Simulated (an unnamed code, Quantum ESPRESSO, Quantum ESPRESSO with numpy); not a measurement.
# CaC2: band edges in two programs, part 2 of 4

How far can the band-edge numbers of CaC2 be trusted? Compute them twice, with different programs.

Quantum ESPRESSO 7.5 and the unnamed code; DFT LDA, scalar-relativistic, plane waves, PseudoDojo norm-conserving pseudopotentials.

So far, gap on the ground-state mesh (eV): step 2 (ground state, Quantum ESPRESSO) 2.39.

## 3. Bands over the whole zone, Quantum ESPRESSO

A mesh of 12×12×12 points at fixed density shows where the extrema lie and feeds the interpolation.

The input, nscf.in:

```
&control
  verbosity = 'high'
   calculation = 'nscf'
   prefix = 'x'
   outdir = './tmp'
   pseudo_dir = './pseudo'
/
&system
  nbnd = 18
   ibrav = 0
   nat = 3
   ntyp = 2
   ecutwfc = 82.0
   occupations = 'fixed'
/
&electrons
  diago_full_acc = .true.
  diago_thr_init = 1.0d-9
   conv_thr = 1.0d-12
   mixing_beta = 0.7
   electron_maxstep = 100
/
ATOMIC_SPECIES
 Ca     40.0780  Ca.upf
 C      12.0110  C.upf
CELL_PARAMETERS angstrom
     1.884351770    1.087931001    3.855343694
    -1.884351770    1.087931001    3.855343694
     0.000000000   -2.175862003    3.855343694
ATOMIC_POSITIONS crystal
 Ca     0.000000000   0.000000000   0.000000000
 C      0.553925699   0.553925699   0.553925699
 C      0.446074301   0.446074301   0.446074301
K_POINTS automatic
 12 12 12 0 0 0
```

Started as:

```console
$ OMP_NUM_THREADS=1 mpirun -n 4 pw.x -nk 4 -in nscf.in > nscf.out
```

The program printed:

```text
[banner, memory and clock lines left out]
Program PWSCF v.7.5

     Atomic positions and unit cell read from directory:
     ./tmp/x.save/

     Message from routine setup:
     using ibrav=0 with symmetry is DISCOURAGED, use correct ibrav instead

     G-vector sticks info

     bravais-lattice index     =            0
     lattice parameter (alat)  =       8.3658  a.u.
     unit-cell volume          =     320.0179 (a.u.)^3
     number of atoms/cell      =            3
     number of atomic types    =            2
     number of electrons       =        18.00
     number of Kohn-Sham states=           18
     kinetic-energy cutoff     =      82.0000  Ry
     charge density cutoff     =     328.0000  Ry
     Exchange-correlation= SLA  PW   NOGX NOGC
                           (   1   4   0   0   0   0   0)

     celldm(1)=   8.365758  celldm(2)=   0.000000  celldm(3)=   0.000000
     celldm(4)=   0.000000  celldm(5)=   0.000000  celldm(6)=   0.000000

     crystal axes: (cart. coord. in units of alat)
               a(1) = (   0.425653   0.245751   0.870877 )
               a(2) = (  -0.425653   0.245751   0.870877 )
               a(3) = (   0.000000  -0.491502   0.870877 )

     reciprocal axes: (cart. coord. in units 2 pi/alat)
               b(1) = (  1.174666  0.678194  0.382756 )
               b(2) = ( -1.174666  0.678194  0.382756 )
               b(3) = (  0.000000 -1.356388  0.382756 )

     PseudoPot. # 1 for Ca read from file:
     ./pseudo/Ca.upf
     Pseudo is Norm-conserving + core correction, Zval = 10.0
     Using radial grid of 1724 points,  6 beta functions with:
                l(1) =   0
                l(2) =   0
                l(3) =   1
                l(4) =   1
                l(5) =   2
                l(6) =   2

     PseudoPot. # 2 for C  read from file:
     ./pseudo/C.upf
     Pseudo is Norm-conserving + core correction, Zval =  4.0
     Using radial grid of 1234 points,  4 beta functions with:
                l(1) =   0
                l(2) =   0
                l(3) =   1
                l(4) =   1

     atomic species   valence    mass     pseudopotential
     Ca               10.00    40.07800     Ca( 1.00)
     C                 4.00    12.01100     C ( 1.00)

     12 Sym. Ops., with inversion, found

   Cartesian axes

     site n.     atom                  positions (alat units)
         1        Ca     tau(   1) = (   0.0000000   0.0000000   0.0000000  )
         2        C      tau(   2) = (  -0.0000000  -0.0000000   1.4472029  )
         3        C      tau(   3) = (   0.0000000  -0.0000000   1.1654271  )

   Crystallographic axes

     site n.     atom                  positions (cryst. coord.)
         1        Ca     tau(   1) = (  0.0000000  0.0000000  0.0000000  )
         2        C      tau(   2) = (  0.5539257  0.5539257  0.5539257  )
         3        C      tau(   3) = (  0.4460743  0.4460743  0.4460743  )

     number of k points=   189
                       cart. coord. in units 2pi/alat
        k(    1) = (   0.0000000   0.0000000   0.0000000), wk =   0.0011574
        k(    2) = (   0.0000000  -0.1130323   0.0318963), wk =   0.0069444
        k(    3) = (   0.0000000  -0.2260646   0.0637927), wk =   0.0069444
        k(    4) = (   0.0000000  -0.3390969   0.0956890), wk =   0.0069444
        k(    5) = (   0.0000000  -0.4521292   0.1275854), wk =   0.0069444
        k(    6) = (   0.0000000  -0.5651615   0.1594817), wk =   0.0069444
        [...]

                       cryst. coord.
        k(    1) = (   0.0000000   0.0000000   0.0000000), wk =   0.0011574
        k(    2) = (   0.0000000   0.0000000   0.0833333), wk =   0.0069444
        k(    3) = (   0.0000000   0.0000000   0.1666667), wk =   0.0069444
        k(    4) = (   0.0000000   0.0000000   0.2500000), wk =   0.0069444
        k(    5) = (   0.0000000   0.0000000   0.3333333), wk =   0.0069444
        k(    6) = (   0.0000000   0.0000000   0.4166667), wk =   0.0069444
        [...]

     Dense  grid:    32129 G-vectors     FFT dimensions: (  50,  50,  50)

     The potential is recalculated from file :
     ./tmp/x.save/charge-density

     Starting wfcs are   13 randomized atomic wfcs +    5 random wfcs

     Band Structure Calculation
     Davidson diagonalization with overlap

     Computing kpt #:     1  of    48 on this pool

     Computing kpt #:     2  of    48 on this pool

     Computing kpt #:     3  of    48 on this pool

     Computing kpt #:     4  of    48 on this pool

     Computing kpt #:     5  of    48 on this pool

     Computing kpt #:     6  of    48 on this pool

     Computing kpt #:     7  of    48 on this pool

     Computing kpt #:     8  of    48 on this pool

     Computing kpt #:     9  of    48 on this pool

     Computing kpt #:    10  of    48 on this pool

     Computing kpt #:    11  of    48 on this pool

     Computing kpt #:    12  of    48 on this pool

     Computing kpt #:    13  of    48 on this pool

     Computing kpt #:    14  of    48 on this pool

     Computing kpt #:    15  of    48 on this pool

     Computing kpt #:    16  of    48 on this pool

[...]
Computing kpt #:    41  of    48 on this pool

     Computing kpt #:    42  of    48 on this pool

     Computing kpt #:    43  of    48 on this pool

     Computing kpt #:    44  of    48 on this pool

     Computing kpt #:    45  of    48 on this pool

     Computing kpt #:    46  of    48 on this pool

     Computing kpt #:    47  of    48 on this pool

     Computing kpt #:    48  of    48 on this pool

     ethr =  1.00E-09,  avg # of iterations = 35.0

     End of band structure calculation

          k = 0.0000 0.0000 0.0000 (  3963 PWs)   bands (ev):

   -33.6104 -14.9457 -14.7834 -14.7834  -7.8299   1.7836   2.1155   3.9352
     3.9352   7.7232   7.7232   9.0351  10.3999  10.3999  13.9454  15.0681
    15.6032  15.6032

          k = 0.0000-0.1130 0.0319 (  3987 PWs)   bands (ev):

   -33.6091 -14.9446 -14.8009 -14.7864  -7.7969   1.6825   2.1719   3.8235
     3.8647   7.8091   7.8310   9.1932  10.3781  10.5101  13.9303  15.1863
    15.4326  15.6927

          k = 0.0000-0.2261 0.0638 (  4002 PWs)   bands (ev):

   -33.6053 -14.9418 -14.8476 -14.7946  -7.7066   1.4652   2.2429   3.5829
     3.6855   8.0404   8.1361   9.5806  10.4134  10.8074  13.8746  14.9145
    14.9626  16.4697

          k = 0.0000-0.3391 0.0957 (  4007 PWs)   bands (ev):

   -33.6001 -14.9433 -14.9047 -14.8057  -7.5821   1.2137   2.2003   3.4225
     3.4654   8.3733   8.5972  10.0015  10.6389  11.2038  13.6325  14.2964
    14.5589  16.8574

     [... levels at further points cut ...]
          k = 0.0000 0.0000-0.5741 (  4016 PWs)   bands (ev):

   -33.6071 -15.0412 -14.7846 -14.7846  -7.4746  -0.5138   3.1299   3.1299
     4.8418  10.5583  10.6675  10.8618  10.8618  11.3767  11.3767  12.4852
    12.4852  15.5709

     highest occupied, lowest unoccupied level (ev):     4.8418    7.2346

     XML data file, pseudopotentials, collected wavefunctions
```

Hardware: 4 MPI ranks of Arm Neoverse V1, shared host.

This step gave:

```yaml
gap_on_the_band_mesh: 2.393 eV
```

## 4. Effective masses, Quantum ESPRESSO

Central differences along 13 directions give the curvature at each extremum. Two step lengths are used, which the caption names.

bands.in, as its differences from nscf.in of step 3:

```diff
@@ -2,3 +2,3 @@
   verbosity = 'high'
-   calculation = 'nscf'
+   calculation = 'bands'
    prefix = 'x'
@@ -33,3 +33,12 @@
  C      0.446074301   0.446074301   0.446074301
-K_POINTS automatic
- 12 12 12 0 0 0
+K_POINTS crystal
+ 159
+   0.000000000 -0.500000000 -0.500000000 1
+   0.011996156 -0.511996156 -0.500000000 1
+   0.006925984 -0.493074016 -0.513851968 1
+   0.024543880 -0.475456120 -0.475456120 1
+   0.013379973 -0.503585153 -0.509794820 1
+   0.003585153 -0.513379973 -0.490205180 1
+   0.025837707 -0.491127419 -0.482644856 1
+  -0.008872581 -0.525837707 -0.517355144 1
+      [... 151 more points cut here ...]
```

Started as:

```console
$ OMP_NUM_THREADS=1 mpirun -n 4 pw.x -nk 4 -in bands.in > bands.out
```

The program printed:

```text
[banner, memory and clock lines left out]
Program PWSCF v.7.5

     Atomic positions and unit cell read from directory:
     ./tmp/x.save/

     Message from routine setup:
     using ibrav=0 with symmetry is DISCOURAGED, use correct ibrav instead

     G-vector sticks info

     bravais-lattice index     =            0
     lattice parameter (alat)  =       8.3658  a.u.
     unit-cell volume          =     320.0179 (a.u.)^3
     number of atoms/cell      =            3
     number of atomic types    =            2
     number of electrons       =        18.00
     number of Kohn-Sham states=           18
     kinetic-energy cutoff     =      82.0000  Ry
     charge density cutoff     =     328.0000  Ry
     Exchange-correlation= SLA  PW   NOGX NOGC
                           (   1   4   0   0   0   0   0)

     celldm(1)=   8.365758  celldm(2)=   0.000000  celldm(3)=   0.000000
     celldm(4)=   0.000000  celldm(5)=   0.000000  celldm(6)=   0.000000

     crystal axes: (cart. coord. in units of alat)
               a(1) = (   0.425653   0.245751   0.870877 )
               a(2) = (  -0.425653   0.245751   0.870877 )
               a(3) = (   0.000000  -0.491502   0.870877 )

     reciprocal axes: (cart. coord. in units 2 pi/alat)
               b(1) = (  1.174666  0.678194  0.382756 )
               b(2) = ( -1.174666  0.678194  0.382756 )
               b(3) = (  0.000000 -1.356388  0.382756 )

     PseudoPot. # 1 for Ca read from file:
     ./pseudo/Ca.upf
     Pseudo is Norm-conserving + core correction, Zval = 10.0
     Using radial grid of 1724 points,  6 beta functions with:
                l(1) =   0
                l(2) =   0
                l(3) =   1
                l(4) =   1
                l(5) =   2
                l(6) =   2

     PseudoPot. # 2 for C  read from file:
     ./pseudo/C.upf
     Pseudo is Norm-conserving + core correction, Zval =  4.0
     Using radial grid of 1234 points,  4 beta functions with:
                l(1) =   0
                l(2) =   0
                l(3) =   1
                l(4) =   1

     atomic species   valence    mass     pseudopotential
     Ca               10.00    40.07800     Ca( 1.00)
     C                 4.00    12.01100     C ( 1.00)

     12 Sym. Ops., with inversion, found

   Cartesian axes

     site n.     atom                  positions (alat units)
         1        Ca     tau(   1) = (   0.0000000   0.0000000   0.0000000  )
         2        C      tau(   2) = (  -0.0000000  -0.0000000   1.4472029  )
         3        C      tau(   3) = (   0.0000000  -0.0000000   1.1654271  )

   Crystallographic axes

     site n.     atom                  positions (cryst. coord.)
         1        Ca     tau(   1) = (  0.0000000  0.0000000  0.0000000  )
         2        C      tau(   2) = (  0.5539257  0.5539257  0.5539257  )
         3        C      tau(   3) = (  0.4460743  0.4460743  0.4460743  )

     number of k points=   159
                       cart. coord. in units 2pi/alat
        k(    1) = (   0.5873331   0.3390969  -0.3827561), wk =   0.0125786
        k(    2) = (   0.6155160   0.3390969  -0.3827561), wk =   0.0125786
        k(    3) = (   0.5873331   0.3672799  -0.3827561), wk =   0.0125786
        k(    4) = (   0.5873331   0.3390969  -0.3545731), wk =   0.0125786
        k(    5) = (   0.6072614   0.3590253  -0.3827561), wk =   0.0125786
        k(    6) = (   0.6072614   0.3191686  -0.3827561), wk =   0.0125786
        [...]

                       cryst. coord.
        k(    1) = (   0.0000000  -0.5000000  -0.5000000), wk =   0.0125786
        k(    2) = (   0.0119962  -0.5119962  -0.5000000), wk =   0.0125786
        k(    3) = (   0.0069260  -0.4930740  -0.5138520), wk =   0.0125786
        k(    4) = (   0.0245439  -0.4754561  -0.4754561), wk =   0.0125786
        k(    5) = (   0.0133800  -0.5035852  -0.5097948), wk =   0.0125786
        k(    6) = (   0.0035852  -0.5133800  -0.4902052), wk =   0.0125786
        [...]

     Dense  grid:    32129 G-vectors     FFT dimensions: (  50,  50,  50)

     The potential is recalculated from file :
     ./tmp/x.save/charge-density

     Starting wfcs are   13 randomized atomic wfcs +    5 random wfcs

     Band Structure Calculation
     Davidson diagonalization with overlap

     Computing kpt #:     1  of    40 on this pool

     Computing kpt #:     2  of    40 on this pool

     Computing kpt #:     3  of    40 on this pool

     Computing kpt #:     4  of    40 on this pool

     Computing kpt #:     5  of    40 on this pool

     Computing kpt #:     6  of    40 on this pool

     Computing kpt #:     7  of    40 on this pool

     Computing kpt #:     8  of    40 on this pool

     Computing kpt #:     9  of    40 on this pool

     Computing kpt #:    10  of    40 on this pool

     Computing kpt #:    11  of    40 on this pool

     Computing kpt #:    12  of    40 on this pool

     Computing kpt #:    13  of    40 on this pool

     Computing kpt #:    14  of    40 on this pool

     Computing kpt #:    15  of    40 on this pool

     Computing kpt #:    16  of    40 on this pool

[...]
Computing kpt #:    33  of    40 on this pool

     Computing kpt #:    34  of    40 on this pool

     Computing kpt #:    35  of    40 on this pool

     Computing kpt #:    36  of    40 on this pool

     Computing kpt #:    37  of    40 on this pool

     Computing kpt #:    38  of    40 on this pool

     Computing kpt #:    39  of    40 on this pool

     Computing kpt #:    40  of    40 on this pool

     ethr =  1.00E-09,  avg # of iterations = 32.6

     End of band structure calculation

          k = 0.5873 0.3391-0.3828 (  4016 PWs)   bands (ev):

   -33.5887 -15.0082 -14.9457 -14.8398  -7.4790   1.1418   2.5329   3.3150
     3.3979   7.2346   8.7212   9.6141  11.9937  12.0130  13.8666  14.4539
    15.3456  16.5350

          k = 0.6155 0.3391-0.3828 (  4018 PWs)   bands (ev):

   -33.5888 -15.0075 -14.9459 -14.8398  -7.4789   1.1364   2.5330   3.3202
     3.3951   7.2437   8.7247   9.6213  11.9851  12.0079  13.8571  14.4576
    15.3407  16.5298

          k = 0.5873 0.3673-0.3828 (  4019 PWs)   bands (ev):

   -33.5887 -15.0077 -14.9457 -14.8404  -7.4783   1.1401   2.5325   3.3183
     3.3898   7.2427   8.7259   9.6238  11.9832  12.0090  13.8620  14.4573
    15.3422  16.5305

          k = 0.5873 0.3391-0.3546 (  4019 PWs)   bands (ev):

   -33.5887 -15.0083 -14.9456 -14.8397  -7.4781   1.1420   2.5133   3.3310
     3.3959   7.2403   8.7271   9.6209  11.9924  12.0069  13.8618  14.4642
    15.3236  16.4933

     [... levels at further points cut ...]
          k = 0.0325-0.0325-0.6067 (  4030 PWs)   bands (ev):

   -33.6069 -15.0396 -14.7872 -14.7853  -7.4772  -0.4902   3.1197   3.1378
     4.8168  10.3751  10.7154  10.8295  10.9234  11.1864  11.4709  12.5096
    12.6728  15.6174

     XML data file, pseudopotentials, collected wavefunctions
```

Hardware: 4 MPI ranks.

This step gave:

```yaml
gap: 2.393 eV
least_direct_gap_at_the_extrema: 3.788 eV
```

Principal masses from central differences at 0.008 and 0.03 1/Å; none where several bands meet, where no mass tensor could be fitted or where the gap at the point is too small for a parabola; 0.04 and 0.08 1/Å away from Γ, extrapolated to zero step, since the plane-wave count jumps with k. Band extrema:

| band | point | k1 | k2 | k3 | valleys in the zone | degeneracy | E - E_VBM (eV) | direct gap there (eV) | m1 (m_e) | m2 (m_e) | m3 (m_e) | DOS mass of one valley (m_e) | conductivity mass (m_e) | non-parabolicity (1/eV) |
| --- | --- | --- | --- | --- | --- | --- | --- | --- | --- | --- | --- | --- | --- | --- |
| conduction | F | 0 | -0.5 | 0.5 | 3 | 1 | 2.393 | 3.837 | 0.623 | 0.802 | 1.11 | 0.822 | 0.8 | - |
| conduction | Γ | 0 | 0 | 0 | 1 | 2 | 2.881 | 3.788 | - | - | - | - | - | - |
| valence | T | 0.5 | 0.5 | -0.5 | 1 | 1 | 0 | 5.716 | 0.583 | 1.47 | 1.47 | 1.08 | 0.974 | - |

Cartesian directions of the cell. Directional masses, by row:

| band | point | branch from the edge | offset from the edge (eV) | m along 100 (m_e) | m along 010 (m_e) | m along 001 (m_e) | m along 110 (m_e) | m along 101 (m_e) | m along 011 (m_e) | m along 111 (m_e) |
| --- | --- | --- | --- | --- | --- | --- | --- | --- | --- | --- |
| conduction | F | 1 | 0 | 0.671 | 0.753 | 1.07 | 0.645 | 0.747 | 0.831 | 0.676 |
| conduction | Γ | 1 | 0 | 1.32 | 1.32 | 0.416 | 1.32 | 0.763 | 0.781 | 0.914 |
| conduction | Γ | 2 | 0 | 1.14 | 1.14 | 0.416 | 1.14 | 0.523 | 0.515 | 0.626 |
| valence | T | 1 | 0 | 1.47 | 1.47 | 0.584 | 1.47 | 0.834 | 0.833 | 0.974 |

The refined gap is 2.393 eV, within a few meV of the value on the ground-state mesh.

## 5. Transport from the interpolated bands, Quantum ESPRESSO

The bands are interpolated by star functions and summed on a fine mesh. With rigid bands and one relaxation time τ, the Seebeck coefficient is free of τ and the conductivities scale with it.

This step: DFT LDA, scalar-relativistic, plane waves, PseudoDojo norm-conserving pseudopotentials (Quantum ESPRESSO with numpy post-processing).

Numbers from this step:

| Property | Result |
| --- | --- |
| hole density-of-states mass at 300 K | 1.12 m_e, all valleys |
| electron density-of-states mass at 300 K | 1.7 m_e, all valleys; rough where light |
| gap used | 2.393 eV |

Mean of the diagonal. Table of Seebeck coefficient by n-type doping:

| n-type doping (cm^-3) | 300 K (μV/K) | 600 K (μV/K) | 900 K (μV/K) |
| --- | --- | --- | --- |
| 1.0e17 | -761 | -854 | -909 |
| 1.0e18 | -563 | -655 | -710 |
| 3.0e18 | -468 | -561 | -616 |
| 1.0e19 | -366 | -458 | -512 |
| 3.0e19 | -274 | -364 | -418 |
| 1.0e20 | -180 | -264 | -316 |
| 3.0e20 | -107 | -178 | -227 |
| 1.0e21 | -53.1 | -100 | -140 |

Mean of the diagonal. Table of Seebeck coefficient by p-type doping:

| p-type doping (cm^-3) | 300 K (μV/K) | 600 K (μV/K) | 900 K (μV/K) |
| --- | --- | --- | --- |
| 1.0e17 | 703 | 791 | 844 |
| 1.0e18 | 505 | 593 | 646 |
| 3.0e18 | 411 | 498 | 552 |
| 1.0e19 | 309 | 395 | 448 |
| 3.0e19 | 218 | 302 | 355 |
| 1.0e20 | 129 | 205 | 255 |
| 3.0e20 | 69.4 | 127 | 170 |
| 1.0e21 | 34 | 66.3 | 95.5 |

Settings: bands on 12×12×12 points, 1093 star functions (5 a point), sums on 72×72×72; no shift of the gap.

The thermal density-of-states mass of electrons, 1.7 mₑ, agrees with 1.7 mₑ from the curvature and the valley count.

[end of part 2 of 4]

[Launcher and loader lines and one remark on files are left out of these logs.]

[Logs are printed without paths, hosts, clocks, repeated set-up lines and the standing remarks that a program may print on its own settings, such as how far it seeks lower states.]

[Hosts, paths, dates, database ids (printed as entryN), source tags and the programs' standing remarks are cut or masked in the printed files.]
